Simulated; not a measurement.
Entries from a set of simulations; values are calculated unless marked as measured.

```cif
data_al
_symmetry_space_group_name_H-M 'Fm-3m'
_symmetry_Int_Tables_number 225
_cell_length_a 3.9787
_cell_length_b 3.9787
_cell_length_c 3.9787
_cell_angle_alpha 90.000
_cell_angle_beta 90.000
_cell_angle_gamma 90.000
_cell_volume 62.98
loop_
_atom_site_label
_atom_site_type_symbol
_atom_site_symmetry_multiplicity
_atom_site_Wyckoff_symbol
_atom_site_fract_x
_atom_site_fract_y
_atom_site_fract_z
_atom_site_occupancy
Al1 Al 4 a 0.00000 0.00000 0.00000 1
_calc_subject 'Al (Fm-3m, 1 atom in the cell): the cell at rest'
_calc_method 'DFT LDA, scalar-relativistic, plane waves, norm-conserving pseudopotentials'
_calc_program 'unnamed code'
_calc_settings_of_one_run 'cutoff 598.65 eV, 16×16×16 k-mesh, Methfessel-Paxton occupations, smearing width 0.15 eV'
_calc_cost '3 runs, 9.4 s in all on 4 threads of Arm Neoverse N1, shared host (the runs of this entry)'
_calc_space_group_after_relaxation_within_0p01_a 'Fm-3m'
_calc_lattice_constant_a '3.979 Å'
_calc_lattice_constant_b '3.979 Å'
_calc_lattice_constant_c '3.979 Å'
_calc_volume_per_atom '15.7 Å³'
```

[Logs are printed without paths, hosts, clocks, repeated set-up lines and the standing remarks that a program may print on its own settings, such as how far it seeks lower states.]

[Hosts, paths, dates, database ids (printed as entryN), source tags and the programs' standing remarks are cut or masked in the printed files.]
